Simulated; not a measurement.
# H_i (antibonding, by C) in CaC2 (C2/m), charge +1, part 2 of 2

How does the lattice of CaC2 (C2/m) respond to H_i (antibonding, by C) at charge +1, and which states lie at the filling edge? The model is a cell of 24 host atoms with 1 H put in.

Plane-wave PAW DFT, PBEsol; relaxation and single points of a defect supercell at fixed charge in a uniform background.

So far: The structure; Geometry, PBEsol.

### Step 3. Single point

Level of this step: plane-wave PAW DFT, PBEsol; single point of a charged defect supercell on the structure relaxed with PBEsol.

Defect states can disperse in a cell of this size, so the energy is taken again at a 2×2×2 shifted mesh, on the relaxed structure. This run also reports how far each state near the gap is spread.

The sampling is now a 2×2×2 shifted mesh.

The input, qp1.point/input.yaml:

```yaml
crystal:
  checkpoint: "../qp1.relax_smeared.run"
  host: checkpoint
total_charge: 1
basis:
  ecutwfc: 420
  xc_grid: 2
hamiltonian:
  xc: pbesol
kpoints:
  mp_grid: { grid: [2, 2, 2], shift: [0.5, 0.5, 0.5] }
scf:
  occupations: { method: fermi_dirac, width: 0.01 }
  max_iter: 100
output:
  forces: true
  eigenvalues: true
  charged_corrections:
    epsilon: [[4.32, 0.0, -0.05], [0.0, 3.7, 0.0], [-0.05, 0.0, 4.23]]
    static_epsilon: [[8.89, 0.0, 0.78], [0.0, 9.15, 0.0], [0.78, 0.0, 9.66]]
    defect_position: [0.103369, 0.736069, 0.396631]
  eigenstates: { localisation: true }
  populations: true
  band_densities: [{ bands: [v1, v1] }, { bands: [c1, c1] }]
  write_density: true
  write_potential: true
  volumetric_format: npy
checkpoint:
  read: "../qp1.relax_smeared.run"
  write: "../qp1.point.run"
  compress: false
  write_wavefunctions: false
  write_every: 100000
```

Command:

```console
dft run input.yaml --threads 4 --pin off --max-ram 7536MiB --backend cpu --events-out ev --progress --plain --runs-dir out
```

Numbers of over 12 decimals in the logs are rounded to 6 here.

The program printed:

```text
[...]
crystal.checkpoint: the structure is that of <dir>, a `relax` run, at its step 14: its result, under pbesol at a charge of 1 e; 25 atoms read, 0 with a starting moment; crystal.structure_sha256 for this input is
[...]
Crystal: 25 atoms, lattice volume = 375.507 Å³
Basis set: ecut = 420 eV, 7349 PW (Γ), exchange–correlation on 120×120×108 points (8 copies of the dense FFT grid, shifted against one another)
Bands: 97, of which v1, the nominal top of the filled ones, is band 72 counted from 1 (71 counted from 0)
Symmetry: 1 space group operations
[...]
k-points: 4 of 8 (time reversal used)
[...]
Stability of the state it starts from, as read at its close in the unpolarized treatment: not read negative (Ritz values of 1 − χ₀K, real part plus size of imaginary part, from 1.0 to 1.4, by its mixing steps under no symmetry)
[...]
iter 1 solved again at ethr=3.42e-5 eV; its pass at ethr=3.10e-3 eV (dr2=4.92e-2 eV) is discarded
[...]
SCF iter   8: F=-18317.071598 eV  HF=-18317.071598 eV  |F-HF|=4.81e-9  |Δ(HF+E_count)|=   9.52e-8  Δρ=2.65e-6  dr2=2.97e-8  ethr=6.94e-11  ⟨swp⟩=18.0  Hψ=3185  notcnv=0
SCF 1 converged in 8 iterations: F = -18317.071598 eV  dr2 = 2.97e-8
[...]
SCF converged after 8 iterations
Free energy (F): -18317.071598 eV
[...]
Internal energy: -18317.071598 eV  (E = F + TS)
E sigma→0 (E₀):  -18317.071598 eV
Fermi energy:    5.734611 eV
[...]
--- Forces (eV/Å), atoms counted from 1 ---
  atom   1  Ca    -0.21137203    -0.01799936     0.04313129
  atom   2  Ca    -0.24810537     0.00201969     0.04130125
  atom   3  Ca    -0.18675514     0.05702973     0.09590230
  atom   4  Ca    -0.21506358    -0.00137962    -0.00875961
  [... 5 atoms left out ...]
  atom  10  C      0.30238221    -0.13439515     0.15999145
  atom  11  C      0.07162399     0.13510049     0.04933278
  [... 5 atoms left out ...]
  atom  17  C     -0.22143913     0.10614469    -0.04719484
  atom  18  C     -0.30548651     0.00722954     0.14699200
  atom  19  C     -0.29503693    -0.03072576     0.13341978
  [... 1 atom left out ...]
  atom  21  C      0.22936515    -0.17141216    -0.01579256
  [... 3 atoms left out ...]
  atom  25  H     -0.02338874     0.09547202     0.09426324
  max |Σ_I F_I| component: 1.20e-4 eV/Å
[...]
F Makov-Payne    = n/a  (the rows are of the electrons' constant alone; dft place-levels tells what screens the charge)
[...]
--- Band table (eV) ---
[...]
[... further k-points left out ...]
--- Löwdin populations: 25 sites ---
  site symbol       q [e]
     0     Ca      8.3698
     1     Ca      8.3667
     2     Ca      8.3514
     3     Ca      8.3563
  [... 5 atoms left out ...]
     9      C      4.6757
    10      C      4.6656
  [... 5 atoms left out ...]
    16      C      4.5417
    17      C      4.6472
    18      C      4.6571
  [... 1 atom left out ...]
    20      C      4.4231
  [... 3 atoms left out ...]
    24      H      0.8348
  spilling = 0.012727 (of n_electrons = 144.000000)
--- Band densities, each state counted as filled ---
  window                                       electrons  max residual (eV)  cut levels
  bands: [v1, v1]                               2.000000             2.6e-9           0
  bands: [c1, c1]                               2.000000             2.9e-4           0
```

The job ended after 5.3 s (4 threads of Intel Xeon Platinum 8488C (Sapphire Rapids), shared host; peak memory 1 GiB; 19 s of CPU time).

The column dr2 measures how far the density is from self-consistency, as an energy; F and HF (Harris–Foulkes) agree once it is small.

Under PBEsol at a 2×2×2 shifted mesh the largest force component on this structure is 0.38 eV/Å, so it isn't at rest in these settings.

From eigenstates.tsv, first k-point; energies on the run's zero. The participation number counts the atoms that a state is spread over, of 25; bands count from 0.

| spin | band | energy (eV) | occupation | participation | largest share on | share |
| --- | --- | --- | --- | --- | --- | --- |
| both | 66 | 4.046 | 2.00 | 9.7 | C15 | 0.22 |
| both | 67 | 4.108 | 2.00 | 13.4 | C18 | 0.13 |
| both | 68 | 4.201 | 2.00 | 10.0 | C14 | 0.20 |
| both | 69 | 4.310 | 2.00 | 13.9 | C13 | 0.12 |
| both | 70 | 4.342 | 2.00 | 11.3 | C19 | 0.16 |
| both | 71 | 4.487 | 2.00 | 12.9 | C20 | 0.15 |
| both | 72 | 6.849 | 0.00 | 21.0 | C17 | 0.09 |
| both | 73 | 7.448 | 0.00 | 22.0 | C18 | 0.07 |
| both | 74 | 7.679 | 0.00 | 21.2 | C13 | 0.07 |
| both | 75 | 8.361 | 0.00 | 13.1 | C17 | 0.18 |
| both | 76 | 8.514 | 0.00 | 20.3 | Ca4 | 0.08 |

Under PBEsol at the first k-point of a 2×2×2 shifted mesh, the highest filled state is spread over 13 of 25 atoms, and the lowest empty one, 2.36 eV above it, is spread over 21 of 25 atoms.

Valence electrons by atom (Löwdin), nearest atoms first, with the excess over far atoms of the same element, which can also hold differences between inequivalent host sites (the log counts sites from 0):

| atom | distance from the centre (Å) | electrons | excess |
| --- | --- | --- | --- |
| H25 | 0.90 | 0.835 | - |
| C21 | 1.07 | 4.423 | -0.253 |
| Ca4 | 1.80 | 8.356 | -0.015 |
| C17 | 2.20 | 4.542 | -0.135 |
| C11 | 2.51 | 4.666 | -0.011 |
| C10 | 2.57 | 4.676 | -0.001 |
| Ca2 | 2.90 | 8.367 | -0.005 |
| C19 | 2.94 | 4.657 | -0.019 |

Smooth density of the highest filled band in the ac plane at fractional y = 0.736, through the centre, with atoms of Ca and C and H within 0.45 Å of it.

Values in units of 1e-2 Å⁻³, 12 rows by 16 columns, each cell a mean:
```
0.2 0.4 0.7 0.6 0.2 0.0 0.0 0.1 0.2 0.1 0.0 0.1 0.1 0.1 0.0 0.1
0.2 0.9 3.3 2.8 0.5 0.1 0.0 0.0 0.0 0.0 0.0 0.1 0.2 0.1 0.0 0.0
0.1 0.6 1.6 2.9 4.4 1.2 0.5 0.2 0.0 0.0 0.1 0.9 1.8 0.4 0.0 0.0
0.0 0.1 0.1 0.7 2.1 3.9 2.9 0.6 0.1 0.1 0.2 0.5 0.7 0.2 0.0 0.0
0.1 0.0 0.0 0.1 0.4 1.9 1.5 0.5 0.1 0.0 0.2 0.2 0.1 0.0 0.0 0.1
0.1 0.0 0.0 0.0 0.1 0.2 0.3 0.2 0.2 0.1 0.1 0.1 0.1 0.1 0.1 0.1
0.0 0.0 0.0 0.0 0.0 0.0 0.0 0.1 0.3 0.6 0.2 0.2 0.3 0.4 0.2 0.1
0.0 0.0 0.1 0.1 0.0 0.0 0.1 0.0 0.1 0.2 0.2 0.5 1.2 1.0 0.3 0.1
0.0 0.1 0.1 0.3 0.3 0.4 0.4 0.1 0.0 0.1 0.3 0.7 1.6 0.7 0.2 0.1
0.0 0.0 0.0 0.1 0.3 0.9 0.6 0.1 0.0 0.1 0.3 0.9 1.8 0.7 0.2 0.1
0.1 0.0 0.0 0.0 0.1 0.2 0.1 0.1 0.0 0.1 0.2 0.5 0.5 0.3 0.3 0.3
0.2 0.1 0.1 0.1 0.0 0.0 0.0 0.1 0.1 0.1 0.0 0.1 0.1 0.1 0.3 0.5
```
Columns run along a (8.3 Å), rows up along c (8.0 Å). Atoms in or near the plane, at fractional coordinates: Ca at (0.96, 0.01), Ca at (0.96, 0.56), Ca at (0.54, 0.48), Ca at (0.53, 0.99), C at (0.77, 0.28), C at (0.76, 0.24), C at (0.76, 0.77), C at (0.31, 0.23), C at (0.31, 0.70), C at (0.16, 0.27), C at (0.21, 0.81), H at (0.01, 0.28).

Smooth density of the lowest empty band in the ac plane at fractional y = 0.736, through the centre, with atoms of Ca and C and H within 0.45 Å of it.

Ten steps, logarithmic in the rise over the least value, from '0' (0.09 × 1e-2 Å⁻³) to '9' (9.85 × 1e-2 Å⁻³), each cell a mean:
```
64445555555567654443247
62035665323555544431157
54215763114542122321356
55556752345543222123455
55677515665544455234445
55566327875544565222234
44332367654444443442124
42002577412344213554455
55434566410354213455676
75555555421465223444556
75555544345565444444236
55566542235555544443225
44677630123354333554223
24689622444453102565222
32699647765544321354333
54478579965444455323444
66677569743344566322345
66554279720234443552135
65321478741233203654136
63013567652453003554346
55544566654674134555556
67655556666665544455656
```
Columns run along a (8.3 Å), rows up along c (8.0 Å). Atoms in or near the plane, at fractional coordinates: Ca at (0.96, 0.01), Ca at (0.96, 0.56), Ca at (0.54, 0.48), Ca at (0.53, 0.99), C at (0.77, 0.28), C at (0.76, 0.24), C at (0.76, 0.77), C at (0.31, 0.23), C at (0.31, 0.70), C at (0.16, 0.27), C at (0.21, 0.81), H at (0.01, 0.28).

Valence density in the ac plane at fractional y = 0.736, through the centre, with atoms of Ca and C and H within 0.45 Å of it. It is the smooth field of the valence electrons, not physical close to the nuclei.

Ten even steps from '_' (0.0 e/Å³) to '@' (6.3 e/Å³), each cell a mean:
```
==..________________==%%@@==..____________::++
..__________________::++++::________________..
______..::....________....____________________
______..::::::..________________..::..________
______..::----::..____________..::--::..______
________..::----::..__________..----::________
__________..::::::..__________....::..________
==::________......________________________..--
##==..____________________________________--##
##--__________________::--::______________::**
--..________________::**%%**::____________..::
____________________::##@@##::________________
____________________..==**==..________________
________..____________......________....______
__....::::::....__________________..::::..____
__..::::::----::..______________..----::..____
____....::----::::..__________..::----..______
________....::::::..__________..::::..________
______________....______________....__________
::..______________________________________..--
##--________________..----..____________..==%%
%%--________________--##%%==..__________..++@@
```
Columns run along a (8.3 Å), rows up along c (8.0 Å). Atoms in or near the plane, at fractional coordinates: Ca at (0.96, 0.01), Ca at (0.96, 0.56), Ca at (0.54, 0.48), Ca at (0.53, 0.99), C at (0.77, 0.28), C at (0.76, 0.24), C at (0.76, 0.77), C at (0.31, 0.23), C at (0.31, 0.70), C at (0.16, 0.27), C at (0.21, 0.81), H at (0.01, 0.28).

### Step 4. Summary of results

```json
{
  "charge": "+1",
  "total moment": "none, the run has no spin polarisation",
  "energy gained in the first finished relaxation of this state as set up": "2.84 eV, from the start as set up",
  "largest displacement from the places given at the start": "0.89 Å",
  "neighbours of H25": "C 1.12, C 1.90, Ca 2.25, Ca 2.34, C 2.35, C 2.71 Å",
  "highest filled state at the first k-point": "spread over 13 of 25 atoms",
  "lowest empty state at the first k-point": "2.36 eV above it, spread over 21 of 25 atoms"
}
```

What this shows: At charge +1 the cell relaxes by 2.84 eV from its start (a figure that depends in part on that start) in its first finished relaxation; after the last one (PBEsol) atoms stand up to 0.89 Å from the places given at the start; at the first k-point the highest filled state is spread over 13 of 25 atoms and the lowest empty one lies 2.36 eV above it. The energy fell by 2.839 eV from the randomly displaced start; against the sites as typed, H25 ends farthest off, by 0.89 Å, once the mean shift is taken out. H25 ends 0.90 Å from where it was put, so the defect's name tells the start alone. What this leaves open: the images are only 7.6 Å apart; PBEsol makes the gap too small and tends to spread out bound carriers; force components of up to 0.38 eV/Å remain in a run at the final settings.

[Logs are printed without paths, hosts, clocks, repeated set-up lines and the standing remarks that a program may print on its own settings, such as how far it seeks lower states.]

[Hosts, paths, dates, database ids (printed as entryN), source tags and the programs' standing remarks are cut or masked in the printed files.]

[A defect's name tells the site on which it was built; relaxed atoms can leave that site.]

[For some hosts the program warned that the k-mesh of the response run may be too coarse for force constants and the static dielectric constant; such warnings are not shown here.]
